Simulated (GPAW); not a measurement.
Two runs on SrCl2 (Fm-3m).

Symmetry: Fm-3m, No. 225, cubic system. The conventional cell has a = 6.977 Å, b = 6.977 Å, c = 6.977 Å, α = 90.00°, β = 90.00°, γ = 90.00°. Nearest to Sr lie 8 Cl at 3.02 Å. Nearest to Cl lie 4 Sr at 3.02 Å. Farther neighbours and most contacts between anions are not listed.

```xyz
3
Lattice="0.0000 3.4883 3.4883 3.4883 0.0000 3.4883 3.4883 3.4884 0.0000" Properties=species:S:1:pos:R:3 pbc="T T T"
Sr    0.0000    0.0000    0.0000
Cl    1.7442    1.7442    1.7442
Cl    5.2325    5.2325    5.2325
```

The cell and positions come from the Crystallography Open Database and are kept as given unless a step says otherwise.

The first (GPAW, G0W0 on LDA, PAW, 4×4×4 mesh, 132 bands, screening to 78 eV, Godby-Needs plasmon pole) moved the gap on the mesh from 4.88 eV to 7.19 eV.

Q: What gap does the second give (GPAW, G0W0 on LDA, PAW, 4×4×4 mesh, 132 bands, screening to 78 eV, full frequency, Hilbert transform)?

7.19 eV, that is +0.003 eV from the first. These two treatments agree here; that need not hold for other pole counts or grids.

These stock PAW sets were not made for GW.

In the G0W0 run levels were corrected at 2 k points alone, so a gap called «on the mesh» is the least over those, and an edge elsewhere would be missed.

Measured cost of this study's runs, whether or not they are used above (GPAW, LDA, SrCl2, 3 atoms, cutoff 450 eV), all on 4 MPI ranks of Arm Neoverse V1, shared host:

| run | k-mesh | bands | screening cutoff | frequencies | wall time |
| --- | --- | --- | --- | --- | --- |
| SCF | 6×6×6 | – | – | – | 6.1 s |
| states at fixed density | 4×4×4 | 295 | – | – | 18 s |
| G0W0 | 4×4×4 | 132 | 78 eV | plasmon pole | 36 s |
| G0W0 | 4×4×4 | 132 | 78 eV | full frequency | 69 s |

Each time is that of one step. Some steps read the files of earlier runs, which need not all be listed here.

[Paths, hosts, dates, memory and timing lines, banners, echoed tables and standing remarks are left out of the program output.]

[Logs are printed without paths, hosts, clocks, repeated set-up lines and the standing remarks that a program may print on its own settings, such as how far it seeks lower states.]

[Runs of the session that timed out or met a known fault of the program may be left out.]

[Hosts, paths, dates, database ids (printed as entryN), source tags and the programs' standing remarks are cut or masked in the printed files.]
